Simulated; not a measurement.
**Sb2Se3 (Antimonselite): band gap by G0W0 on HSE06**

How far does one-shot GW move the HSE06 gap of Sb2Se3 (Antimonselite)?

Calculated with the unnamed code; HSE06, then G0W0 on it, plane waves, PAW.

**Experimental background.**

- Gap 1.278 eV: optical absorption edge, E parallel to c; optical absorption; 11 K; bulk crystal (single crystal, 113 um thick) (“Excitonic and electronic transitions in Me–Sb2Se3 structures”, 2020, pmc:7372245).

- Gap 1.442 eV: direct gap from B exciton series (n=1 position plus binding energy), E perpendicular to c; exciton absorption; 11 K; bulk crystal (thin cleaved single crystal) (“Excitonic and electronic transitions in Me–Sb2Se3 structures”, 2020, pmc:7372245).

- Gap 1.34 eV: direct optical gap from Tauc plot, stoichiometric film; optical transmittance; 300 K; film (“A Novel Thermochemical Metal Halide Treatment for High-Performance Sb2Se3 Photocathodes”, 2020, pmc:7824267).

- Gap 1.22 eV: optical absorption edge, E perpendicular to c; optical absorption; 300 K; bulk crystal (single crystal, 113 um thick) (“Excitonic and electronic transitions in Me–Sb2Se3 structures”, 2020, pmc:7372245).

- Gap 1.191 eV: optical absorption edge, E parallel to c; optical absorption; 300 K; bulk crystal (single crystal, 113 um thick) (“Excitonic and electronic transitions in Me–Sb2Se3 structures”, 2020, pmc:7372245).

This is a selection; 1 further report is not listed.

In doubt: masses and optical values from hybrid runs of this build are listed as unsure (step 3), which bears on the screening that GW takes from such a start.

### Step 1. The starting structure

The structure is orthorhombic, space group Pnma (No. 62). Conventional cell: a = 11.770 Å, b = 3.962 Å, c = 11.620 Å, α = 90.00°, β = 90.00°, γ = 90.00°. Sb has 6 Se at 2.66 to 3.26 Å nearest. Nearest to Sb lie 5 Se at 2.58 to 2.98 Å. Se has 5 Sb at 2.58 to 3.22 Å nearest. Se has 3 Sb at 2.66 to 3.26 Å nearest. Nearest to Se lie 3 Sb at 2.66 to 2.78 Å. Farther neighbours and most contacts between anions are not listed.

The cell and positions come from the Crystallography Open Database and are kept as given unless a step says otherwise. Spin-orbit coupling is left out unless a step names it. The default PAW set here is soft_2. Its files were made with PBE.

### Step 2. The starting point: HSE06

HSE06 mixes in a quarter of exact exchange at short range.

This step: DFT, HSE06, plane waves, PAW.

input.yaml reads:

```yaml
crystal:
  lattice:
    - [11.77, 0.0, 0.0]
    - [0.0, 3.962, 0.0]
    - [0.0, 0.0, 11.62]
  atoms:
    - { symbol: Sb, position: [0.0305, 0.25, 0.328] }
    - { symbol: Sb, position: [0.9695, 0.75, 0.672] }
    - { symbol: Sb, position: [0.4695, 0.75, 0.828] }
    - { symbol: Sb, position: [0.5305, 0.25, 0.172] }
    - { symbol: Sb, position: [0.1478, 0.75, 0.0397] }
    - { symbol: Sb, position: [0.8522, 0.25, 0.9603] }
    - { symbol: Sb, position: [0.3522, 0.25, 0.5397] }
    - { symbol: Sb, position: [0.6478, 0.75, 0.4603] }
    - { symbol: Se, position: [0.0534, 0.25, 0.8732] }
    - { symbol: Se, position: [0.9466, 0.75, 0.1268] }
    - { symbol: Se, position: [0.4466, 0.75, 0.3732] }
    - { symbol: Se, position: [0.5534, 0.25, 0.6268] }
    - { symbol: Se, position: [0.1302, 0.75, 0.4434] }
    - { symbol: Se, position: [0.8698, 0.25, 0.5566] }
    - { symbol: Se, position: [0.3698, 0.25, 0.9434] }
    - { symbol: Se, position: [0.6302, 0.75, 0.0566] }
    - { symbol: Se, position: [0.2132, 0.25, 0.1935] }
    - { symbol: Se, position: [0.7868, 0.75, 0.8065] }
    - { symbol: Se, position: [0.2868, 0.75, 0.6935] }
    - { symbol: Se, position: [0.7132, 0.25, 0.3065] }
kpoints:
  mp_grid: { grid: [2, 4, 2] }
  band_path:
    path:
      - [0.0, 0.0, 0.0]
      - [0.5, 0.0, 0.0]
      - [0.5, 0.5, 0.0]
      - [0.0, 0.5, 0.0]
      - [0.0, 0.0, 0.5]
      - [0.5, 0.0, 0.5]
      - [0.5, 0.5, 0.5]
      - [0.0, 0.5, 0.5]
      - [0.0, 0.0, 0.2]
      - [0.0, 0.0, 0.3]
      - [0.0, 0.0, 0.25]
    npoints: 1
hamiltonian:
  xc: hse06
scf:
  occupations: { method: fixed }
  n_extra_bands: 10
output:
  eigenvalues: true
```

Run with:

```bash
$ dft run input.yaml --threads 32 --pin off --max-ram 129024MiB --backend cuda --events-out ev --progress --plain --runs-dir out --devices 1 --max-vram 157GiB  # rebuilt from the run's record
```

Numbers of over 12 decimals in the logs are rounded to 6 here.

What it wrote:

```text
scf.n_extra_bands = 10 over 156 filled bands (N_el = 312.0): the run solves 166 bands
GPUs: using 1 of 1 available (devices: 1).
Engine: dft, aarch64-unknown-linux-gnu
Pseudopotentials: kind: paw
Pseudopotential: Sb, paw, valence charge 15, recommended cutoff 420 eV (normal), Sb.paw
Pseudopotential: Se, paw, valence charge 16, recommended cutoff 420 eV (normal), Se.paw
Functional definition: HSE06
  parameter a = 0.25
  parameter omega = 0.11/bohr
  exchange = pbe_x - a*pbe_x_sr(omega) + a*exact_x_sr(omega)
  correlation = pbe_c
davidson cushion auto → on  (no smearing: the cushion is to keep the highest requested band from converging to the state above it; pin scf.eigensolver.cushion to override)
[...]
Crystal: 20 atoms, lattice volume = 541.872 Å³
Basis set: ecut = 420 eV, 10641 PW (Γ)
Bands: 166, of which v1, the nominal top of the filled ones, is band 156 counted from 1 (155 counted from 0)
Symmetry: 8 space group operations
Space group: Pnma (ITA 62), of the structure as read, at distance tolerance 8.2e-5 Å
k-points: 12 of 16
Non-local potential: Sb, projectors of the file, l = 0: 2, l = 1: 2, l = 2: 2, l = 3: 2
Non-local potential: Se, projectors of the file, l = 0: 2, l = 1: 2, l = 2: 3, l = 3: 1
PAW form: soft (Blöchl's): semilocal exchange-correlation on the pseudo side does not see the compensation charge
PAW frozen core: Sb, regenerated for the run's functional, and the local potential with it (the file was generated under x = pbe(κ = 0.804, μ = 0.219515), c = pbe(β = 0.066725))
PAW frozen core: Se, regenerated for the run's functional, and the local potential with it (the file was generated under x = pbe(κ = 0.804, μ = 0.219515), c = pbe(β = 0.066725))
PAW one-centre angular grid: Sb, 590 points (default); XC on 64 Gauss nodes
PAW one-centre angular grid: Se, 590 points (default); XC on 64 Gauss nodes
Initial density: superposition of atomic densities (neutral atoms: chi_scale 0, normalization atom), corrected by the library's trained network
Initial wavefunctions: pseudopotential atomic-orbital guess
[...]
Functional: x = pbe(κ = 0.804, μ = 0.219515), c = pbe(β = 0.066725), warm-up for x = pbe(κ = 0.804, μ = 0.219515) + 0.25 (exact − pbe) at short range (hse, ω = 0.207870 Å⁻¹), c = pbe(β = 0.066725); HSE06 as pw.x's `hse` composes it (authors' and Libxc's form: `xc: wpbeh`)
SCF iter   1: F=—  HF=-117509.727084 eV  |F-HF|=—  |Δ(HF+E_count)|=         —  Δρ=1.52e-3  dr2=2.08e-2  ethr=1.77e-3  ⟨swp⟩=6.3  Hψ=7713  notcnv=0
preconditioner: auto → none  [insulator: Δε(μ)=1.042 eV  Ē_g=7.640 eV  n_scr=142 (ndim 8)  ℏωp=16.9 eV  f_vac=0.051]
SCF iter   2: F=—  HF=-117509.735531 eV  |F-HF|=—  |Δ(HF+E_count)|=   8.45e-3  Δρ=9.55e-4  dr2=2.01e-2  ethr=6.66e-6  ⟨swp⟩=4.7  Hψ=6605  notcnv=0  defer=2
[...]
SCF iter   5: F=-117509.733701 eV  HF=-117509.733627 eV  |F-HF|=7.35e-5  |Δ(HF+E_count)|=   2.70e-4  Δρ=1.31e-4  dr2=6.14e-5  ethr=1.88e-8  ⟨swp⟩=3.9  Hψ=9470  notcnv=0
SCF 1 stopped early in 5 iterations: F = -117509.733701 eV  dr2 = 6.14e-5
  greatest PAW one-centre occupation: 1.000 electrons in one spin orbital (limit 2), on the Se atom at site 9 (counted from 0), in its partial waves of l = 2
[...]
Exchange kernel: α = 0.2500, screened, ω = 0.2079 Å⁻¹, Wigner–Seitz truncation, v(0) = 1042.3938 eV·Å³, q-mesh 2×4×2, nearest image of the exchange supercell L = 15.85 Å, pair-density grid 54×20×54, without the augmentation charges, whose exchange is taken in its separable form by FFT convolution over the k-point mesh (sized by the pseudopotential files, 80×27×80 at the most), smooth part of the exact exchange by density-matrix convolution in up to 15.02 GiB of GPU memory as planned if the GPU has room (build and FFT work areas not counted)
Frozen-core exchange: fock
SCF iter   1: F=—  HF=-117560.920740 eV  |F-HF|=—  |Δ(HF+E_count)|=         —  Δρ=4.64e-3  dr2=1.40e-1  ethr=1.97e-7  ⟨swp⟩=8.0  Hψ=11529  notcnv=0
preconditioner: auto → none  [insulator: Δε(μ)=1.508 eV  Ē_g=8.806 eV  n_scr=142 (ndim 8)  ℏωp=16.9 eV  f_vac=0.054]
[...]
hybrid outer 1: dexx = +1.034e-1 eV, tail = 1.29e-3 eV
[...]
SCF 3 converged in 5 iterations: F = -117560.914401 eV  dr2 = 7.49e-8
hybrid outer 2: dexx = +3.297e-5 eV, tail = 7.57e-7 eV, Δε = 2.10e-3 eV (about 9.08e-5 eV left of the loop's levels)
[...]
k-point 2: bands = ["-43.1377", "-43.1377", "-43.1377", "-43.1377", "-43.1294", "-43.1294", "-43.1294", "-43.1294", "-43.1134", "-43.1134", "-43.1134", "-43.1134", "-43.0817", "-43.0817", "-43.0817", "-43.0817", "-43.0775", "-43.0775", "-43.0775", "-43.0775", "-43.0351", "-43.0351", "-43.0351", "-43.0351", "-43.0298", "-43.0298", "-43.0298", "-43.0298", "-42.9697", "-42.9697", "-42.9697", "-42.9697", "-42.9538", "- [...]
  k-point 11: bands = ["-43.1376", "-43.1376", "-43.1376", "-43.1376", "-43.1294", "-43.1294", "-43.1294", "-43.1294", "-43.1134", "-43.1134", "-43.1134", "-43.1134", "-43.0817", "-43.0817", "-43.0817", "-43.0817", "-43.0774", "-43.0774", "-43.0774", "-43.0774", "-43.0352", "-43.0352", "-43.0352", "-43.0352", "-43.0296", "-43.0296", "-43.0296", "-43.0296", "-42.9697", "-42.9697", "-42.9697", "-42.9697", "-42.9537", " [...]
```

It took 31 s on 1 × NVIDIA GB200 with 32 threads of Arm Neoverse V2, shared host; peak memory 4.2 GiB.

This step gave:

```yaml
gap: 1.473 eV
valence_top_at: k = (0.000, 0.000, 0.200)
conduction_bottom_at: k = (0.000, 0.000, 0.300)
least_direct_gap: 1.486 eV
exact_exchange_fraction: 0.25
```

Over mesh and listed points the gap is 1.473 eV, from k = (0.000, 0.000, 0.200) to k = (0.000, 0.000, 0.300). The least direct gap found is 1.486 eV, at k = (0.000, 0.000, 0.200). On the 2×4×2 mesh alone the same run gives 1.506 eV, so that mesh misses an edge of HSE06: 1.506 − 1.473 = +0.033 eV.

### Step 3. The quasiparticle correction

G0W0 replaces the xc potential by a self-energy built once from the orbitals of the start. Levels are corrected in the window of bands that the input names, at points of the mesh.

This step: G0W0 on HSE06, plane waves, PAW.

input.yaml, as its differences from that of step 2:

```diff
@@ -28,22 +28,12 @@
   mp_grid: { grid: [2, 4, 2] }
-  band_path:
-    path:
-      - [0.0, 0.0, 0.0]
-      - [0.5, 0.0, 0.0]
-      - [0.5, 0.5, 0.0]
-      - [0.0, 0.5, 0.0]
-      - [0.0, 0.0, 0.5]
-      - [0.5, 0.0, 0.5]
-      - [0.5, 0.5, 0.5]
-      - [0.0, 0.5, 0.5]
-      - [0.0, 0.0, 0.2]
-      - [0.0, 0.0, 0.3]
-      - [0.0, 0.0, 0.25]
-    npoints: 1
 hamiltonian:
   xc: hse06
+  pseudopotentials: { kind: paw, source: dft }
 scf:
   occupations: { method: fixed }
-  n_extra_bands: 10
-output:
-  eigenvalues: true
+gw:
+  n_empty_bands: 1419
+  ecut_chi: 110.0
+  qp_bands: [v4, c4]
+  qp_kpoints: band_edges
+  screening: { model: contour_deformation }
```

What it wrote:

```text
GPUs: using 1 of 1 available (devices: 1).
[...]
Crystal: 20 atoms, lattice volume = 541.872 Å³
Basis set: ecut = 580 eV, 17189 PW (Γ)
Bands: 216, of which v1, the nominal top of the filled ones, is band 180 counted from 1 (179 counted from 0)
Symmetry: 8 space group operations
[...]
k-points: 12 of 16
[...]
SCF iter   1: F=—  HF=-139703.933053 eV  |F-HF|=—  |Δ(HF+E_count)|=         —  Δρ=3.25e-2  dr2=7.66e0  ethr=1.00e-1  ⟨swp⟩=10.1  Hψ=7445  notcnv=0
[...]
SCF iter   2: F=—  HF=-139703.721927 eV  |F-HF|=—  |Δ(HF+E_count)|=   2.11e-1  Δρ=1.77e-2  dr2=4.44e0  ethr=2.13e-3  ⟨swp⟩=7.0  Hψ=8144  notcnv=0  defer=14
[...]
SCF iter   8: F=-139702.709840 eV  HF=-139702.709850 eV  |F-HF|=9.74e-6  |Δ(HF+E_count)|=   4.25e-5  Δρ=8.92e-5  dr2=3.57e-5  ethr=5.70e-8  ⟨swp⟩=3.2  Hψ=7368  notcnv=0
SCF 1 stopped early in 8 iterations: F = -139702.709840 eV  dr2 = 3.57e-5
[...]
Frozen-core exchange: fock
SCF iter   1: F=—  HF=-139753.620688 eV  |F-HF|=—  |Δ(HF+E_count)|=         —  Δρ=4.44e-3  dr2=1.65e-1  ethr=9.93e-8  ⟨swp⟩=9.5  Hψ=15737  notcnv=0
[...]
SCF iter   2: F=—  HF=-139753.535786 eV  |F-HF|=—  |Δ(HF+E_count)|=   8.49e-2  Δρ=1.40e-3  dr2=2.08e-2  ethr=9.93e-8  ⟨swp⟩=6.0  Hψ=12607  notcnv=0
[...]
hybrid outer 1: dexx = +8.951e-2 eV, tail = 3.06e-4 eV
[...]
SCF 3 converged in 4 iterations: F = -139753.612080 eV  dr2 = 5.01e-8
[...]
4   184     11.6994    -9.3003    -3.4974   -12.7662  0.7868    11.6679    11.6679  root
     5   177      8.3608   -16.7862     1.5344   -15.1832  0.7607     8.2921     8.2922  root
     5   178      8.3608   -16.7862     1.5344   -15.1832  0.7607     8.2921     8.2922  root
     5   179      8.6166   -16.6457     1.3237   -15.2442  0.7655     8.5388     8.5389  root
     5   180      8.6166   -16.6457     1.3237   -15.2442  0.7655     8.5388     8.5389  root
     5   181     11.2779    -9.5478    -3.3521   -12.8755  0.7883    11.2535    11.2535  root
     5   182     11.2779    -9.5478    -3.3521   -12.8755  0.7883    11.2535    11.2535  root
     5   183     11.6455    -9.0583    -3.4494   -12.4488  0.7863    11.5867    11.5866  root
     5   184     11.6455    -9.0583    -3.4494   -12.4488  0.7863    11.5867    11.5866  root
     6   177      9.0997   -16.0560     0.6395   -15.3256  0.7748     9.0087     9.0088  root
     6   178      9.0997   -16.0560     0.6395   -15.3256  0.7748     9.0087     9.0088  root
     6   179      9.2386   -16.2700     0.8869   -15.2870  0.7722     9.1424     9.1426  root
     6   180      9.2386   -16.2700     0.8869   -15.2870  0.7722     9.1424     9.1426  root
     6   181     10.9445    -9.6981    -3.3113   -12.9964  0.7898    10.9314    10.9314  root
     6   182     10.9445    -9.6981    -3.3113   -12.9964  0.7898    10.9314    10.9314  root
     6   183     11.1824    -9.8928    -3.3545   -13.2239  0.7890    11.1591    11.1591  root
     6   184     11.1824    -9.8928    -3.3545   -13.2239  0.7890    11.1591    11.1591  root
     7   177      8.8203   -16.2924     0.9285   -15.2782  0.7714     8.7346     8.7347  root
     7   178      8.8203   -16.2924     0.9285   -15.2782  0.7714     8.7346     8.7347  root
     7   179      8.9343   -16.5777     1.3078   -15.1945  0.7647     8.8588     8.8589  root
     7   180      8.9343   -16.5777     1.3078   -15.1945  0.7647     8.8588     8.8589  root
     7   181     10.7805    -9.5938    -3.3198   -12.8866  0.7903    10.7535    10.7535  root
     7   182     10.7805    -9.5938    -3.3198   -12.8866  0.7903    10.7535    10.7535  root
     7   183     11.6293    -9.4712    -3.5116   -12.9508  0.7855    11.5972    11.5972  root
     7   184     11.6293    -9.4712    -3.5116   -12.9508  0.7855    11.5972    11.5972  root
     8   177      8.5627   -16.3189     1.1851   -15.0405  0.7664     8.4694     8.4695  root
     8   178      8.5627   -16.3189     1.1851   -15.0405  0.7664     8.4694     8.4695  root
     8   179      8.8662   -16.5746     1.1679   -15.3229  0.7686     8.7824     8.7826  root
     8   180      8.8662   -16.5746     1.1679   -15.3229  0.7686     8.7824     8.7826  root
     8   181     11.0063    -9.2133    -3.3258   -12.4913  0.7911    10.9585    10.9584  root
     8   182     11.0063    -9.2133    -3.3258   -12.4913  0.7911    10.9585    10.9584  root
     8   183     12.0112    -9.4894    -3.5143   -12.9702  0.7805    11.9777    11.9777  root
     8   184     12.0112    -9.4894    -3.5143   -12.9702  0.7805    11.9777    11.9777  root
     9   177      8.8050   -16.5523     1.1805   -15.2862  0.7678     8.7193     8.7194  root
     9   178      8.8050   -16.5523     1.1805   -15.2862  0.7678     8.7193     8.7194  root
     9   179      8.8539   -16.7294     1.1855   -15.4587  0.7683     8.7686     8.7688  root
     9   180      8.8539   -16.7294     1.1855   -15.4587  0.7683     8.7686     8.7688  root
     9   181     11.5396    -9.5195    -3.4584   -12.9513  0.7864    11.5130    11.5130  root
     9   182     11.5396    -9.5195    -3.4584   -12.9513  0.7864    11.5130    11.5130  root
     9   183     11.6714    -9.4289    -3.4579   -12.8336  0.7840    11.6182    11.6181  root
[...]
10   181     11.7109    -9.4289    -3.4792   -12.8729  0.7853    11.6757    11.6757  root
    10   182     11.7109    -9.4289    -3.4792   -12.8729  0.7853    11.6757    11.6757  root
    10   183     11.7109    -9.4289    -3.4792   -12.8729  0.7853    11.6757    11.6757  root
    10   184     11.7109    -9.4289    -3.4792   -12.8729  0.7853    11.6757    11.6757  root
    11   177      8.3142   -16.3864     1.4091   -14.9028  0.7619     8.2396     8.2397  root
    11   178      8.3142   -16.3864     1.4091   -14.9028  0.7619     8.2396     8.2397  root
    11   179      8.3142   -16.3864     1.4091   -14.9028  0.7619     8.2396     8.2397  root
    11   180      8.3142   -16.3864     1.4091   -14.9028  0.7619     8.2396     8.2397  root
    11   181     11.5439    -9.1214    -3.4510   -12.5115  0.7882    11.4830    11.4829  root
    11   182     11.5439    -9.1214    -3.4510   -12.5115  0.7882    11.4830    11.4829  root
    11   183     11.5439    -9.1214    -3.4510   -12.5115  0.7882    11.4830    11.4829  root
    11   184     11.5439    -9.1214    -3.4510   -12.5115  0.7882    11.4830    11.4829  root
```

It took 8.9 min on 1 × NVIDIA GB200 with 32 threads; peak memory 15 GiB.

Numbers from this step:

```
bands summed                                    : 1599
RPA ε∞ on this mesh (eigenvalues)               : 8.641, 12.82, 13.20
plane waves in the screening matrix             : 1449
q-points in the mesh                            : 16
G0W0 gap over the corrected points              : 1.564 eV
k of the valence top                            : 0, 0, 0
k of the conduction bottom                      : 0, 0, -0.5
starting gap on the mesh                        : 1.507 eV
Z at the valence top                            : 0.7761
Z at the conduction bottom                      : 0.7907
least direct G0W0 gap over the corrected points : 1.616 eV
```

Over all 12 irreducible mesh points the G0W0 gap is 1.564 eV, from k = Γ to k = (0.000, 0.000, -0.500). The HSE06 gap of this run on the mesh is 1.507 eV. The two states that bound the G0W0 gap lie that far apart at the start, so the correction of the gap is 1.564 − 1.507 = +0.057 eV. The start of this run differs from the step before in files (soft_2 PAW and hard PAW) and plane-wave cutoff (420 eV and 580 eV).

Labels follow the order of the start: v1 is the top filled band, c1 the lowest empty one; levels that stay degenerate share a row, the window can cut a multiplet, doubted levels are not marked in this list, bands outside the window were not corrected, and the list may be a part of the corrected levels. The levels before and after the correction (eV, zero at the valence-band top of each column):

```
       conduction bottom  valence top
HSE06               1.51         0.00
 G0W0               1.56         0.00
```

```
                  level  occupation  energy (eV)
HSE06              Γ v3           2       -0.176
HSE06              Γ v2           2       -0.151
HSE06              Γ v1           2        0.000
HSE06              Γ c1           0        1.585
HSE06              Γ c2           0        1.789
HSE06              Γ c3           0        1.799
HSE06     (0 0 -0.5) v3           2       -0.289
HSE06  (0 0 -0.5) v2-v1           2       -0.134
HSE06  (0 0 -0.5) c1-c2           0        1.507
HSE06     (0 0 -0.5) c3           0        2.297
 G0W0              Γ v3           2       -0.181
 G0W0              Γ v2           2       -0.157
 G0W0              Γ v1           2        0.000
 G0W0              Γ c1           0        1.616
 G0W0              Γ c2           0        1.877
 G0W0              Γ c3           0        1.860
 G0W0     (0 0 -0.5) v3           2       -0.284
 G0W0  (0 0 -0.5) v2-v1           2       -0.131
 G0W0  (0 0 -0.5) c1-c2           0        1.564
 G0W0     (0 0 -0.5) c3           0        2.363
```

The parts of the quasiparticle energy for the two states that bound the G0W0 gap, in eV on the run's own scale (QP = start + Σx + Σc − Vxc, with Σc at the quasiparticle energy):

```
             edge                       k  band   start       Σx      Σc      Vxc      Z      QP
      valence top                       Γ   180   9.262  −16.163   0.558  −15.515  0.776   9.172
conduction bottom  (0.000, 0.000, -0.500)   181  10.770   −9.575  −3.283  −12.824  0.791  10.735
```

For a hybrid start, Vxc holds its share of exact exchange.

(Continued in part 2 of 2.)

[Paths, hosts, dates, memory and timing lines, banners, echoed tables and standing remarks are left out of the program output.]

[Logs are printed without paths, hosts, clocks, repeated set-up lines and the standing remarks that a program may print on its own settings, such as how far it seeks lower states.]

[Runs of the session that timed out or met a known fault of the program may be left out.]

[Cells called generated may have been cut or substituted from an entry of the Crystallography Open Database or the Materials Project.]

[Hosts, paths, dates, database ids (printed as entryN), source tags and the programs' standing remarks are cut or masked in the printed files.]

[Where an RPA ε∞ is given, it is that of the G0W0 mesh and is not shown converged in it. Names of k-points follow the symmetry that the program found, which can be lower than the space group named. Band edges on a path are those of the sampled points; other points can move an edge, and change direct to indirect where valleys lie close.]

[Hybrid gaps are those of their k-mesh and are not shown converged in it.]
